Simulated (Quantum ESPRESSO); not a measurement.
## SrO: electronic free energy of the static lattice less the lowest against volume, fitted and tested on a withheld row

The database entry behind the starting cell differs from later determinations by our own check (about 0.5 % short), so it need not match the best structure at ambient conditions.

System: SrO, 1 Sr and 1 O in the cell, space group Fm-3m. From the study “SrO (Fm-3m): from strain to phonon shift”.

Method: DFT LDA, scalar-relativistic, plane waves, PseudoDojo norm-conserving pseudopotentials (Quantum ESPRESSO 7.5). Settings shared by all rows: cutoff 92 Ry, 8×8×8 k-mesh, fixed occupations, SCF threshold 1.00e-12 Ry.

Each row is one run; the cell is scaled evenly and the fractional positions agree within 0.0002.

Results; the value marked ? is withheld (times on 4 MPI ranks of Arm Neoverse V2, shared host):

| volume (Å³/atom) | electronic free energy of the static lattice less the lowest (meV/atom) | time |
| --- | --- | --- |
| 15.231 | 21.38 | 6.8 s |
| 15.718 | ? | 6.4 s |
| 16.204 | 0.00 | 6.9 s |
| 16.69 | 4.50 | 7 s |
| 17.176 | 17.10 | 7 s |

Q: What electronic free energy of the static lattice less the lowest should the row at volume = 15.718 Å³/atom hold? Fit a suitable law to the other rows.

**Law.** Energy against volume follows the Birch–Murnaghan form, which is a polynomial in the Eulerian strain: second order (which fixes B′ at 4), a parabola in t = (V/16.204)^(−2/3) − 1. In symbols, E = c0 + c1 t + c2 t², with electronic free energy of the static lattice less the lowest in meV/atom.

**Fit.** Least squares on 4 rows gives c0 = 0.026711, c1 = 4.8332 and c2 = 11903.5.

| volume (Å³/atom) | t | computed | fit | computed − fit |
| --- | --- | --- | --- | --- |
| 15.231 | 0.042148 | 21.38 | 21.376 | 0.004 |
| 16.204 | 0 | 0.00 | 0.027 | -0.027 |
| 16.69 | -0.019508 | 4.50 | 4.463 | 0.037 |
| 17.176 | -0.038092 | 17.10 | 17.115 | -0.015 |

The slope vanishes at t = -2.03e-4, so the minimum lies at V = 16.204 × (1 + t)^(−3/2) = 16.21 Å³/atom. There B = V d²E/dV² = (4/9)(1 + t)² (d²E/dt²) / V = 105 GPa.

**Prediction.** At volume = 15.718 Å³/atom, t = 0.020509, so the law predicts 5.132 meV/atom. The computed value is 5.05 meV/atom, 0.082 below the prediction. The row lies between fitted rows, so this is an interpolation.

[Hosts, paths, dates, database ids (printed as entryN), source tags and the programs' standing remarks are cut or masked in the printed files.]
